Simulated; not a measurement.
# Cost against accuracy in the optics of BiP (model structure)

How far do the settings move the optical read-outs of BiP (model structure)? The structure is a model built here, which may or may not match a known phase.

Main program and level: unnamed code; DFT, PBE, plane-wave PAW, default files, scalar-relativistic, independent-particle optical response without local fields.

This is a report of a sequence of runs, with most program output left out.

### 1. The starting structure

The cell holds 2 atoms: 1 Bi and 1 P. Cell: a = 4.111 Å, b = 4.111 Å, c = 26.508 Å, α = 90.0°, β = 90.0°, γ = 60.0°. All As replaced by Bi in a single layer of AsP. Vacuum lies along c. The height across the vacuum is the one that the program set for its solve, not the one typed.

### 2. Relaxation

Spectra hang on bond lengths, so the cell is first brought to its minimum.

This step: DFT, PBE, plane-wave PAW, default files, scalar-relativistic, relaxation.

input.yaml

```yaml
crystal:
  lattice:
    - [4.11086355, 0.0, 0.0]
    - [2.05543178, 3.56011227, 0.0]
    - [0.0, 0.0, 17.21363121]
  atoms:
    - { symbol: Bi, position: [0.66666667, 0.66666667, 0.53932318] }
    - { symbol: P, position: [0.0, 0.0, 0.46067682] }
  periodic: [true, true, false]
kpoints:
  mp_grid: { grid: [8, 8, 1] }
scf:
  occupations: { method: fermi_dirac, width: 0.05 }
hamiltonian:
  xc: pbe
  pseudopotentials: { kind: paw }
output:
  forces: true
  stress: true
relax:
  f_tol: 0.02
  max_steps: 50
  cell: {}
```

The run is started by

```
$ dft run input.yaml --threads 4 --pin off --max-ram 8192MiB --backend cpu --events-out ev --progress --plain --runs-dir out
```

It took 6.3 s on 4 threads of Intel Xeon 6975P-C (Granite Rapids), shared host; peak memory 0.63 GiB.

With the open boundary the program solves in a cell lengthened to 26.5 Å along the normal; volumes below are of that cell.

Step by step:

```
step  energy less that of the first step (eV)  largest force component (eV/Å)  volume (Å³)
   1                                   0.0000                          0.3283       387.94
   2                                  -0.0139                          1.3076       359.46
   3                                  -0.1020                          0.3019       362.67
   4                                  -0.1248                          0.0168       353.05
   5                                  -0.1287                          0.0148       348.19
   6                                  -0.1292                          0.0032       346.00
  7*                                  -0.1283                          0.0028       346.00
```

Relaxation steps marked * repeat the geometry before them on a plane-wave basis chosen anew for their cell, so energy and pressure can jump there.

Forces are held to the 6 operations that the run works with; a distortion that breaks them can't arise in this run.

```
cell as run  before  after  change
      a (Å)   4.111  3.882  -5.6 %
      b (Å)   4.111  3.882  -5.6 %
```

The atoms that moved most (Å, along periodic axes as changes of fractional coordinates times the final cell, across vacuum about the mean position):

```
atom     dx     dy      dz  length
 Bi1  0.000  0.000   0.060   0.060
  P2  0.000  0.000  -0.060   0.060
```

Final coordinates:

```xyz
2
Lattice="3.8823 0.0000 0.0000 1.9411 3.3622 0.0000 0.0000 0.0000 26.5076" Properties=species:S:1:pos:R:3
Bi    3.8823    2.2414    9.3442
P     0.0000    0.0000    7.8695
```

The relaxation ends with a largest force component of 0.0028 eV/Å.

### 3. Spectrum

The spectrum is a sum over vertical transitions between filled and empty bands at the fixed density, so many empty bands are needed.

This step: DFT, PBE, plane-wave PAW, default files, scalar-relativistic, independent-particle optical response without local fields.

input.yaml

```yaml
crystal:
  lattice:
    - [3.8822823017, -2.7e-09, 0.0]
    - [1.9411411532, 3.3621550966, 0.0]
    - [0.0, 0.0, 26.5075788741]
  atoms:
    - { symbol: Bi, position: [0.6666666667, 0.6666666667, 0.3525086418] }
    - { symbol: P, position: [0.0, 0.0, 0.2968766262] }
  periodic: [true, true, false]
kpoints:
  mp_grid: { grid: [8, 8, 1] }
scf:
  occupations: { method: fixed }
hamiltonian:
  xc: pbe
  pseudopotentials: { kind: paw }
output:
  optics:
    e_range: [0, 10]
    de: 0.05
    sigma: 0.15
    nscf_kmesh: { grid: [15, 15, 1] }
    bands: { spectra_wanted_up_to: 10 }
```

Run time: 14 s. Hardware: 4 threads; peak memory 1.2 GiB; 54 s of CPU time.

Read-outs, printed or worked out from the files:

```
static polarisability along x                         : 5.733 Å
onset (0.5 % absorbance, or the direct gap if higher) : 1.448 eV
strongest absorbance peak                             : 3.470 eV
peak absorbance                                       : 18.40 %
least direct gap on the mesh                          : 1.448 eV
bands summed                                          : 40
spectra valid up to                                   : 14.63 eV
program's estimate of the k-sum error in Im epsilon   : 0.04 %
electrons in the f-sum                                : 11.65
```

The absorbance of the free sheet, E ∥ x or y has structure finer than the step of the table below, so its rows give means over 0.25 eV, whole bins alone (the curve runs from 0 to 10 eV). Peaks (eV: height): 2.600: 17.9, 3.450: 18.4, 7.250: 5.44.

The absorbance of the free sheet, E ∥ x or y by photon energy; means over each step:

```
photon energy (eV)  absorbance of the free sheet, E ∥ x or y (%)
              1.00                                        5.0e-4
              1.25                                         0.177
              1.50                                          1.80
              1.75                                          3.06
              2.00                                          5.79
              2.25                                          8.48
              2.50                                          15.1
              2.75                                          15.4
              3.00                                          12.6
              3.25                                          14.8
              3.50                                          17.7
              3.75                                          14.3
              4.00                                          13.4
              4.25                                          14.4
              4.50                                          11.8
              4.75                                          12.1
              5.00                                          11.3
              5.25                                          8.57
              5.50                                          6.66
              5.75                                          4.24
              6.00                                          2.95
              6.25                                          3.60
              6.50                                          3.12
              6.75                                          2.74
              7.00                                          3.81
              7.25                                          5.25
              7.50                                          4.35
              7.75                                          3.72
              8.00                                          3.79
              8.25                                          3.61
              8.50                                          2.78
              8.75                                          2.94
              9.00                                          3.01
              9.25                                          3.95
              9.50                                          4.30
              9.75                                          3.38
```

### 4. Functional PBEsol

The cell stays as it is, so only the potential changes with the functional.

This step: DFT, PBEsol, plane-wave PAW, default files, scalar-relativistic, independent-particle optical response without local fields.

input.yaml, as its differences from that of step 3:

```diff
@@ -14,3 +14,3 @@
 hamiltonian:
-  xc: pbe
+  xc: pbesol
   pseudopotentials: { kind: paw }
```

It took 14 s on 4 threads; peak memory 1.2 GiB.

This step gave:

* static polarisability along x: 5.926 Å
* onset (0.5 % absorbance, or the direct gap if higher): 1.403 eV
* strongest absorbance peak: 3.436 eV
* peak absorbance: 18.73 %
* least direct gap on the mesh: 1.403 eV
* spectra valid up to: 14.67 eV
* program's estimate of the k-sum error in Im epsilon: 0.05 %
* electrons in the f-sum: 11.68

The absorbance of the free sheet has structure finer than the step of the table below, so its rows give means over 0.25 eV, whole bins alone (the curve runs from 0 to 10 eV). Peaks (eV: height): base run 2.600: 17.9, 3.450: 18.4, 7.250: 5.44; functional PBEsol 2.550: 18.1, 3.450: 18.7, 7.200: 5.57.

The runs together. The absorbance of the free sheet by photon energy; means over each step:

```
photon energy (eV)  base run (%)  functional PBEsol (%)
              0.75             0                      0
              1.00        5.0e-4                0.00199
              1.25         0.177                  0.335
              1.50          1.80                   2.13
              1.75          3.06                   3.34
              2.00          5.79                   6.29
              2.25          8.48                   8.92
              2.50          15.1                   16.1
              2.75          15.4                   15.1
              3.00          12.6                   12.7
              3.25          14.8                   15.7
              3.50          17.7                   17.7
              3.75          14.3                   14.0
              4.00          13.4                   13.2
              4.25          14.4                   14.2
              4.50          11.8                   11.6
              4.75          12.1                   12.0
              5.00          11.3                   10.9
              5.25          8.57                   8.32
              5.50          6.66                   6.52
              5.75          4.24                   4.13
              6.00          2.95                   2.84
              6.25          3.60                   3.55
              6.50          3.12                   3.18
              6.75          2.74                   2.84
              7.00          3.81                   3.94
              7.25          5.25                   5.37
              7.50          4.35                   4.37
              7.75          3.72                   3.69
              8.00          3.79                   3.71
              8.25          3.61                   3.43
              8.50          2.78                   2.59
              8.75          2.94                   2.83
              9.00          3.01                   3.12
              9.25          3.95                   4.06
              9.50          4.30                   4.07
              9.75          3.38                   3.19
```

The static polarisability goes from 5.73 to 5.93 Å, the least direct gap goes from 1.45 to 1.40 eV, the onset goes from 1.45 to 1.40 eV and the strongest peak goes from 3.47 to 3.44 eV, at about the same cost.

### 5. Uniaxial strain, x +6.0 %

How does the response follow a deformation of the cell?

This step: DFT, PBE, plane-wave PAW, default files, scalar-relativistic, independent-particle optical response without local fields.

input.yaml, as its differences from that of step 4:

```diff
@@ -2,4 +2,4 @@
   lattice:
-    - [3.8822823017, -2.7e-09, 0.0]
-    - [1.9411411532, 3.3621550966, 0.0]
+    - [4.1152192398, -2.7e-09, 0.0]
+    - [2.0576096224, 3.3621550966, 0.0]
     - [0.0, 0.0, 26.5075788741]
@@ -14,3 +14,3 @@
 hamiltonian:
-  xc: pbesol
+  xc: pbe
   pseudopotentials: { kind: paw }
@@ -21,3 +21,3 @@
     sigma: 0.15
-    nscf_kmesh: { grid: [15, 15, 1] }
+    nscf_kmesh: { grid: [14, 14, 1] }
     bands: { spectra_wanted_up_to: 10 }
```

It took 30 s on 4 threads; peak memory 1.3 GiB; 1.9 min of CPU time.

This step gave:

| Quantity | Value |
| --- | --- |
| static polarisability along x | 6.137 Å |
| onset (0.5 % absorbance, or the direct gap if higher) | 1.185 eV |
| strongest absorbance peak | 3.369 eV |
| peak absorbance | 18.08 % |
| least direct gap on the mesh | 1.059 eV |
| bands summed | 42 |
| spectra valid up to | 14.65 eV |
| program's estimate of the k-sum error in Im epsilon | 0.04 % |
| electrons in the f-sum | 11.62 |

The atoms keep their fractional positions in the strained cell; they aren't relaxed.

The static polarisability goes from 5.73 to 6.14 Å, the least direct gap goes from 1.45 to 1.06 eV, the onset goes from 1.45 to 1.18 eV and the strongest peak goes from 3.47 to 3.37 eV, at 2.1 times the base run's time.

### 6. A changed input

In this try the input is made faulty on purpose, to show what that does.

input.yaml

```yaml
crystal:
  lattice:
    - [3.8822823017, -2.7e-09, 0.0]
    - [1.9411411532, 3.3621550966, 0.0]
    - [0.0, 0.0, 26.5075788741]
  atoms:
    - { symbol: Bi, position: [0.6666666667, 0.6666666667, 0.3525086418] }
    - { symbol: P, position: [0.0, 0.0, 0.2968766262] }
  periodic: [true, true, false]
kpoints:
  mp_grid: { grid: [8, 8, 1] }
scf:
  occupations: { method: fixed }
  n_extra_bands: 1
  max_iter: 60
hamiltonian:
  xc: pbe
  pseudopotentials: { kind: paw }
output:
  optics:
    e_range: [0, 10]
    de: 0.05
    sigma: 0.15
    nscf_kmesh: { grid: [15, 15, 1] }
    bands: scf
```

It took 5.2 s on 4 threads; peak memory 0.67 GiB; 18 s of CPU time.

The run finished. A setting was moved off its sound value on purpose, so it serves as a test and not as the result.

The fault put into the input: too few empty bands for the window (output.optics.bands = "scf" and scf.n_extra_bands = 1).

The base run's input doesn't have this fault.

### 7. Coarser mesh, 9×9×1

The spectrum is a sum over the zone, so the mesh is the first thing to converge.

input.yaml, as its differences from that of step 6:

```diff
@@ -13,4 +13,2 @@
   occupations: { method: fixed }
-  n_extra_bands: 1
-  max_iter: 60
 hamiltonian:
@@ -23,3 +21,3 @@
     sigma: 0.15
-    nscf_kmesh: { grid: [15, 15, 1] }
-    bands: scf
+    nscf_kmesh: { grid: [9, 9, 1] }
+    bands: { spectra_wanted_up_to: 10 }
```

Wall time 8.3 s (4 threads); peak memory 1 GiB; 30 s of CPU time.

This step gave:

```
static polarisability along x                         : 5.733 Å
onset (0.5 % absorbance, or the direct gap if higher) : 1.448 eV
strongest absorbance peak                             : 3.470 eV
peak absorbance                                       : 18.40 %
least direct gap on the mesh                          : 1.448 eV
bands summed                                          : 40
program's estimate of the k-sum error in Im epsilon   : 0.12 %
electrons in the f-sum                                : 11.65
```

The absorbance of the free sheet has structure finer than the step of the table below, so its rows give means over 0.25 eV, whole bins alone (the curve runs from 0 to 10 eV). Peaks (eV: height): base run 2.600: 17.9, 3.450: 18.4, 7.250: 5.44; coarser mesh, 9×9×1 2.600: 17.9, 3.450: 18.4, 7.250: 5.44.

The runs together. Absorbance of the free sheet against photon energy; means over each step:

```
photon energy (eV)  base run (%)  coarser mesh, 9×9×1 (%)
              1.00        5.0e-4                   4.9e-4
              1.25         0.177                    0.176
              1.50          1.80                     1.80
              1.75          3.06                     3.06
              2.00          5.79                     5.79
              2.25          8.48                     8.48
              2.50          15.1                     15.1
              2.75          15.4                     15.4
              3.00          12.6                     12.6
              3.25          14.8                     14.8
              3.50          17.7                     17.7
              3.75          14.3                     14.3
              4.00          13.4                     13.4
              4.25          14.4                     14.4
              4.50          11.8                     11.9
              4.75          12.1                     12.1
              5.00          11.3                     11.3
              5.25          8.57                     8.58
              5.50          6.66                     6.66
              5.75          4.24                     4.24
              6.00          2.95                     2.95
              6.25          3.60                     3.60
              6.50          3.12                     3.12
              6.75          2.74                     2.74
              7.00          3.81                     3.81
              7.25          5.25                     5.25
              7.50          4.35                     4.35
              7.75          3.72                     3.72
              8.00          3.79                     3.79
              8.25          3.61                     3.61
              8.50          2.78                     2.78
              8.75          2.94                     2.94
              9.00          3.01                     3.01
              9.25          3.95                     3.95
              9.50          4.30                     4.30
              9.75          3.38                     3.38
```

The static polarisability stays at 5.73 Å, the least direct gap stays at 1.45 eV, the onset stays at 1.45 eV and the strongest peak stays at 3.47 eV, in 59 % of the base run's time.

(Part 1 of 2 ends here.)

[Logs are printed without paths, hosts, clocks, repeated set-up lines and the standing remarks that a program may print on its own settings, such as how far it seeks lower states.]

[Hosts, paths, dates, database ids (printed as entryN), source tags and the programs' standing remarks are cut or masked in the printed files.]
